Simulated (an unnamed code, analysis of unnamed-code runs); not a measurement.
# H_i (6-fold void) in AlH3 (R-3c), charge +1, part 2 of 2

Wanted: the geometry of H_i (6-fold void) at charge +1 in AlH3 (R-3c), and the states that it brings. We take a cell of 64 host atoms with 1 H put in.

unnamed code; plane-wave PAW DFT, r2SCAN; relaxation and single points of a defect supercell at fixed charge in a uniform background.

So far. Step 2 (Relaxation, r2SCAN): Among the atoms that came to bonding distance: H22–H65 0.77 Å (from 1.84).

### 3. Single point

Level of this step: plane-wave PAW DFT, r2SCAN; single point of a charged defect supercell on the structure relaxed with r2SCAN (unnamed code).

The relaxed structure is kept and the sampling changed to a 2×2×2 shifted mesh. This run also reports how far each state near the gap is spread.

The sampling is now a 2×2×2 shifted mesh.

The input, qp1.point/input.yaml:

```yaml
crystal:
  checkpoint: "../qp1.relax_smeared.run"
  host: checkpoint
total_charge: 1
basis:
  ecutwfc: 500
  xc_grid: 2
hamiltonian:
  xc: r2scan
kpoints:
  mp_grid: { grid: [2, 2, 2], shift: [0.5, 0.5, 0.5] }
scf:
  occupations: { method: fermi_dirac, width: 0.01 }
  max_iter: 60
output:
  forces: true
  eigenvalues: true
  charged_corrections:
    epsilon: [4.62, 4.62, 4.82]
    static_epsilon: [11.29, 11.29, 13.67]
    defect_position: [0.090567, 0.090567, 0.090567]
  eigenstates: { localisation: true }
  populations: true
  band_densities: [{ bands: [v1, v1] }, { bands: [c1, c1] }]
  write_density: true
  write_potential: true
  volumetric_format: npy
checkpoint:
  read: "../qp1.relax_smeared.run"
  write: "../qp1.point.run"
  compress: false
  write_wavefunctions: false
  write_every: 100000
```

Launch:

```
$ dft run input.yaml --threads 4 --pin off --max-ram 7536MiB --backend cpu --events-out ev --progress --plain --runs-dir out
```

Numbers of over 12 decimals in the logs are rounded to 6 here.

The program printed:

```text
[...]
crystal.checkpoint: the structure is that of <dir>, a `relax` run, at its step 16: its result, under r2scan at a charge of 1 e; 65 atoms read, 0 with a starting moment; crystal.structure_sha256 for this input is
[...]
Crystal: 65 atoms, lattice volume = 533.723 Å³
Basis set: ecut = 500 eV, 13541 PW (Γ), exchange–correlation on 144×144×144 points (8 copies of the dense FFT grid, shifted against one another)
Bands: 113, of which v1, the nominal top of the filled ones, is band 48 counted from 1 (47 counted from 0)
Symmetry: 1 space group operations
[...]
k-points: 4 of 8 (time reversal used)
[...]
SCF iter   5: F=-9434.562739 eV  HF=-9434.562739 eV  |F-HF|=1.62e-8  |Δ(HF+E_count)|=   3.68e-7  Δρ=1.87e-6  dr2=1.43e-8  dr2_τ=6.06e-10  ethr=1.04e-10  ⟨swp⟩=13.2  Hψ=2836  notcnv=0
SCF 1 converged in 5 iterations: F = -9434.562739 eV  dr2 = 1.43e-8
[...]
SCF converged after 5 iterations
Free energy (F): -9434.562739 eV
[...]
Internal energy: -9434.562739 eV  (E = F + TS)
E sigma→0 (E₀):  -9434.562739 eV
Fermi energy:    2.761172 eV
[...]
--- Forces (eV/Å), atoms counted from 1 ---
  atom   1  Al     0.00253642    -0.00235510     0.00361740
  atom   2  Al     0.00105584    -0.00344255    -0.00335786
  [... 6 atoms left out ...]
  atom   9  Al    -0.00045498    -0.00479138    -0.00090873
  [... 5 atoms left out ...]
  atom  15  H      0.03785832     0.06115315    -0.00253288
  atom  16  H      0.07530691     0.00817814     0.00666007
  [... 2 atoms left out ...]
  atom  19  H     -0.03611790    -0.05589230     0.00989992
  [... 2 atoms left out ...]
  atom  22  H     -0.01260189    -0.07532347    -0.08603681
  [... 10 atoms left out ...]
  atom  33  Al     0.00181576    -0.00483809     0.00012266
  [... 2 atoms left out ...]
  atom  36  H     -0.03742205     0.06903933    -0.01906986
  atom  37  H     -0.07198962    -0.00206140     0.00246179
  [... 27 atoms left out ...]
  atom  65  H      0.07092956    -0.02668358     0.08537211
  max |Σ_I F_I| component: 7.42e-4 eV/Å
[...]
F Makov-Payne    = n/a  (the rows are of the electrons' constant alone; dft place-levels tells what screens the charge)
[...]
--- Band table (eV) ---
[...]
[... further k-points left out ...]
--- Löwdin populations: 65 sites ---
  site symbol       q [e]
     0     Al      2.1738
     1     Al      2.1738
  [... 6 atoms left out ...]
     8     Al      2.1659
  [... 5 atoms left out ...]
    14      H      1.2535
    15      H      1.2476
  [... 2 atoms left out ...]
    18      H      1.2495
  [... 2 atoms left out ...]
    21      H      0.9307
  [... 10 atoms left out ...]
    32     Al      2.1771
  [... 2 atoms left out ...]
    35      H      1.2508
    36      H      1.2534
  [... 27 atoms left out ...]
    64      H      0.9308
  spilling = 0.009299 (of n_electrons = 96.000000)
--- Band densities, each state counted as filled ---
  window                                       electrons  max residual (eV)  cut levels
  bands: [v1, v1]                               2.000000             2.5e-9           0
  bands: [c1, c1]                               2.000000             2.8e-4           0
```

Run time: 41 s. Hardware: 4 threads of Arm Neoverse N1, shared host; peak memory 1.9 GiB.

Under r2SCAN at a 2×2×2 shifted mesh the largest force component on this structure is 0.09 eV/Å.

States next to the filling edge at the first k-point, on the run's own zero (eigenstates.tsv). The participation number counts the atoms that a state is spread over, of 65; bands count from 0.

```
spin  band  energy (eV)  occupation  participation  largest share on  share
both    42        0.297        2.00           38.6                H4   0.06
both    43        0.342        2.00           46.3               H31   0.04
both    44        0.718        2.00           32.1               H23   0.05
both    45        0.829        2.00           31.8               H60   0.05
both    46        0.840        2.00           23.6               H12   0.09
both    47        0.906        2.00           38.2                H3   0.04
both    48        4.537        0.00           49.6              Al10   0.03
both    49        5.261        0.00           60.5              Al57   0.03
both    50        5.487        0.00           59.6              Al33   0.03
both    51        5.505        0.00           60.2              Al10   0.03
both    52        5.969        0.00           57.9              Al25   0.03
```

Under r2SCAN at the first k-point of a 2×2×2 shifted mesh, the highest filled state is spread over 38 of 65 atoms, and the lowest empty one, 3.63 eV above it, is spread over 50 of 65 atoms.

Valence electrons by atom (Löwdin), nearest atoms first, with the excess over far atoms of the same element, which can also hold differences between inequivalent host sites (the log counts sites from 0):

```
atom  distance from the centre (Å)  electrons  excess
 H65                          1.32      0.931  -0.314
 H22                          1.66      0.931  -0.314
 H36                          1.76      1.251   0.006
 H15                          1.82      1.253   0.009
 H16                          1.82      1.248   0.003
 H37                          1.83      1.253   0.009
 H19                          1.88      1.250   0.005
 Al2                          2.15      2.174   0.004
```

Smooth density of the highest filled band in the ac plane at fractional y = 0.091, through the centre, with atoms of H within 0.45 Å of it.

Ten steps, logarithmic in the rise over the least value, from '_' (0.01 × 1e-2 Å⁻³) to '@' (4.15 × 1e-2 Å⁻³), each cell a mean:
```
++++++--::==**@@@@%%**==::----::__..--++##%%##++----
++****++--::++##@@@@##++::--====::....==**%%##**==--
--++****==..::++##%%##++::::======::__::==++**++--::
::--==++==::..--==++++--....--====--..__..------::..
::--------::--======--..__..::----::::..__..........
::------::::==++****==::....::----::::....::....__..
::------::::--**%%%%##==::::::----::::....----::....
..::::--::::--++##@@%%**==::::::::::::....::----::..
..::::::::::::--++##%%##==::::::::::::::::::::::::..
....::::----------++****==::..::::::--------::......
......::--==++++++==--==--::....::--==++++++==::__..
----::..--==**####**==::::----::::--==**####**==..::
++++==::::==**%%@@%%**==--==++==--::--++##@@%%**--::
==++++==::::++##@@@@##++--==****==--::==**%%%%**==::
::==++++--..--++####**==::--++++++==::::==******==..
__::--==--::..--==++==--..::--====--::__::======--..
____::::::::--------::....::--------::::--==----..__
______....::--++**++--::..::--------::--++****==::__
________....--++####**==::::--------::--++##%%##==::
............::==##%%##++--::--------::--==**%%%%**--
..............::++####**==--::::::--::::--++**##**==
..__....::--------==++++==::::::::----------==++++--
..__....--==++++++--------::....::--==++++==----::::
----::::::==**%%##**==::::::..__..::==**####++--..::
```
Columns run along a (9.4 Å), rows up along c (9.4 Å). Atoms in or near the plane, at fractional coordinates: H at (0.37, 0.19), H at (0.31, 0.44), H at (0.38, 0.69), H at (0.31, 0.94), H at (0.88, 0.19), H at (0.81, 0.44), H at (0.86, 0.72), H at (0.80, 0.95).

Smooth density of the lowest empty band in the ac plane at fractional y = 0.091, through the centre, with atoms of H within 0.45 Å of it.

Ten steps, logarithmic in the rise over the least value, from '0' (0.02 × 1e-2 Å⁻³) to '9' (1.88 × 1e-2 Å⁻³), each cell a mean:
```
98622455688888751355557888
99742566667888863356655788
99852577644688875256764468
78752477764367875346776336
56652367876435665325777533
23442147887532444323577653
21221024777643223322356653
21111112466543211223445432
11110134555421111124566542
30011135677652001124678765
63012235788876301223688887
86313345799988621344579988
98623555789998851356668999
99743666668999974367766799
99853677645789985357875478
88753578863478886357887536
56653478886336775336788753
44554257887533454324688865
54444325787642123211467765
44334333566543101112245654
23323344555321110013456642
31122245677641001113567875
64112246788775201223478888
87412345789887521344468998
```
Columns run along a (9.4 Å), rows up along c (9.4 Å). Atoms in or near the plane, at fractional coordinates: H at (0.37, 0.19), H at (0.31, 0.44), H at (0.38, 0.69), H at (0.31, 0.94), H at (0.88, 0.19), H at (0.81, 0.44), H at (0.86, 0.72), H at (0.80, 0.95).

Valence density in the ac plane at fractional y = 0.091, through the centre, with atoms of H within 0.45 Å of it. It is the smooth field of the valence electrons, not physical close to the nuclei.

Ten even steps from '0' (0.0 e/Å³) to '9' (1.2 e/Å³), each cell a mean:
```
12100015852101210001475211
12210013774211221000255311
12221001233111121100122211
01111000111100111100111110
00000001110000000001121000
00000001221000000001254100
00000002563100000000278410
00000001497200000000147620
00000000256310000000013421
00000000023210000000011221
00000001111110000000111111
11000013321111100001342100
12110014752111210001486311
12210013663111221000266421
11221001233111122100123211
00111000111100111100011110
00000001110000000000111000
01100012321000000000122100
01110002562000000000146410
00000001596200000000138831
00000000255210000000014541
00000000122210000000001221
00000001111110000000111111
11000013321111100001332111
```
Columns run along a (9.4 Å), rows up along c (9.4 Å). Atoms in or near the plane, at fractional coordinates: H at (0.37, 0.19), H at (0.31, 0.44), H at (0.38, 0.69), H at (0.31, 0.94), H at (0.88, 0.19), H at (0.81, 0.44), H at (0.86, 0.72), H at (0.80, 0.95).

### 4. Another attempt

The same state is set up once more, with less care.

The input, qp1.try0/input.yaml:

```yaml
crystal:
  lattice:
    - [4.43282735, 2.5592941, 7.84086127]
    - [-4.43282735, 2.5592941, 7.84086127]
    - [0.0, -5.11858809, 7.8408613]
  atoms:
    - { symbol: Al, position: [0.25011583, 0.25163818, 0.24787859] }
    - { symbol: Al, position: [-0.00051146, 0.00112347, -0.00264735] }
[... 6 atom lines left out ...]
    - { symbol: Al, position: [0.25020628, 0.25147093, 0.74703604] }
[... 5 atom lines left out ...]
    - { symbol: H, position: [0.30903981, 0.12406563, 0.939278] }
    - { symbol: H, position: [0.05891798, 0.19118488, 0.87472544] }
    - { symbol: Al, position: [0.27424026, 0.71671126, 0.23445509] }
[... 1 atom line left out ...]
    - { symbol: H, position: [0.19631251, 0.86740337, 0.05695272] }
[... 1 atom line left out ...]
    - { symbol: H, position: [0.43889718, 0.80796844, 0.12279299] }
    - { symbol: H, position: [0.1669127, 0.98678288, 0.26018631] }
[... 10 atom lines left out ...]
    - { symbol: Al, position: [0.74846912, 0.25391627, 0.24574017] }
[... 2 atom lines left out ...]
    - { symbol: H, position: [0.88313583, 0.05568665, 0.19312255] }
    - { symbol: H, position: [0.94058552, 0.30970242, 0.12493497] }
[... 27 atom lines left out ...]
    - { symbol: H, position: [0.08283038, -0.01121189, 0.26221836] }
  host:
    repeats: [2, 2, 2]
    atoms:
      - { symbol: Al, position: [0.5, 0.5, 0.5] }
      - { symbol: Al, position: [0.0, 0.0, 0.0] }
      # ... 6 more atoms of the perfect host
total_charge: 1
basis:
  ecutwfc: 500
  xc_grid: 2
hamiltonian:
  xc: pbe96
kpoints:
  mp_grid: { grid: [1, 1, 1] }
scf:
  occupations: { method: fermi_dirac, width: 0.01 }
  max_iter: 100
output:
  forces: true
  eigenvalues: true
  charged_corrections:
    epsilon: [4.62, 4.62, 4.82]
    static_epsilon: [11.29, 11.29, 13.67]
    defect_position: [0.090567, 0.090567, 0.090567]
```

The program printed:

```text
Error: YAML parse error: error: line 88 column 7: hamiltonian.xc: unknown variant `pbe96`, expected one of `lda`, `lda-pw`, `pw92`, `pbe`, `pbesol`, `rpbe`, `revpbe`, `blyp`, `pbe0`, `revpbe0`, `b3lyp`, `b3lyp5`, `hse06`, `wpbeh`, `hiss`, `lc_wpbe`, [...]
  --> <input>:88:7
   |
86 |   xc_grid: 2
87 | hamiltonian:
88 |   xc: pbe96
   |       ^ hamiltonian.xc: unknown variant `pbe96`, expected one of `lda`, `lda-pw`, `pw92`, `pbe`, `pbesol`, `rpbe`, `revpbe`, `blyp`, `pbe0`, `revpbe0`, `b3lyp`, `b3lyp5`, `hse06`, `wpbeh`, `hiss`, `lc_wpbe`, `cam_b3lyp`, `hf`, `r2scan`, `r2scanh`, [...]
89 | kpoints:
90 |   mp_grid: { grid: [1, 1, 1] }
   |
```

The job ended after 0.03 s (4 threads; peak memory 0.023 GiB).

The program refused the input before any cycle.

The program's message: “Error: YAML parse error: error: line 88 column 7: hamiltonian.xc: unknown variant `pbe96`, expected one of `lda`, `lda-pw`, `pw92`, `pbe`, `pbesol`, `rpbe`, `revpbe`, `blyp`, `pbe0`, `revpbe0`, `b3lyp …”

The fault put into the input: an unknown functional.

What was changed: hamiltonian.xc = "pbe96" (was "r2scan").

From the caveats of place-levels on the r2SCAN run of this state at a 2×2×2 shifted mesh, each cut to its opening words:

- charge +1: it parts from the run at its places by a charge that spreads by about 2.7 Å along one vector (1.3 Å or more is wide), by its potential at epsilon [4.62, 4.62, [...]

### 5. Outcome

```
charge                                                                 : +1
total moment                                                           : none, the run has no spin polarisation
energy gained in the first finished relaxation of this state as set up : 3.23 eV, from the start as set up
largest displacement from the places given at the start                : 1.32 Å
neighbours of H65                                                      : H 0.77, H 1.98, H 2.22, Al 2.22, H 2.24, Al 2.25 Å
highest filled state at the first k-point                              : spread over 38 of 65 atoms
lowest empty state at the first k-point                                : 3.63 eV above it, spread over 50 of 65 atoms
```

In words: At charge +1 the cell relaxes by 3.23 eV from its start (a figure that depends in part on that start) in its first finished relaxation; after the last one (r2SCAN) atoms stand up to 1.32 Å from the places given at the start; at the first k-point the highest filled state is spread over 38 of 65 atoms and the lowest empty one lies 3.63 eV above it. place-levels (r2SCAN) holds charge +1 at 0 μB, and puts (+1/0) at 3.07 eV (with band filling) above the valence top, with a gap of 3.04 eV. The energy fell by 3.235 eV from the randomly displaced start; against the sites as typed, H65 ends farthest off, by 1.32 Å, once the mean shift is taken out. H65 ends 1.32 Å from where it was put, so the defect's name tells the start alone. Against a neutral run at the same places, place-levels reads the difference in charge as wide (2.70 Å where it is widest against the cell, wide from 1.26 Å); the carrier so read can be that of either run. What this leaves open: the images are only 8.9 Å apart; r2SCAN makes the gap too small and tends to spread out bound carriers.

[Logs are printed without paths, hosts, clocks, repeated set-up lines and the standing remarks that a program may print on its own settings, such as how far it seeks lower states.]

[Hosts, paths, dates, database ids (printed as entryN), source tags and the programs' standing remarks are cut or masked in the printed files.]

[A defect's name tells the site on which it was built; relaxed atoms can leave that site.]

[For some hosts the program warned that the k-mesh of the response run may be too coarse for force constants and the static dielectric constant; such warnings are not shown here.]
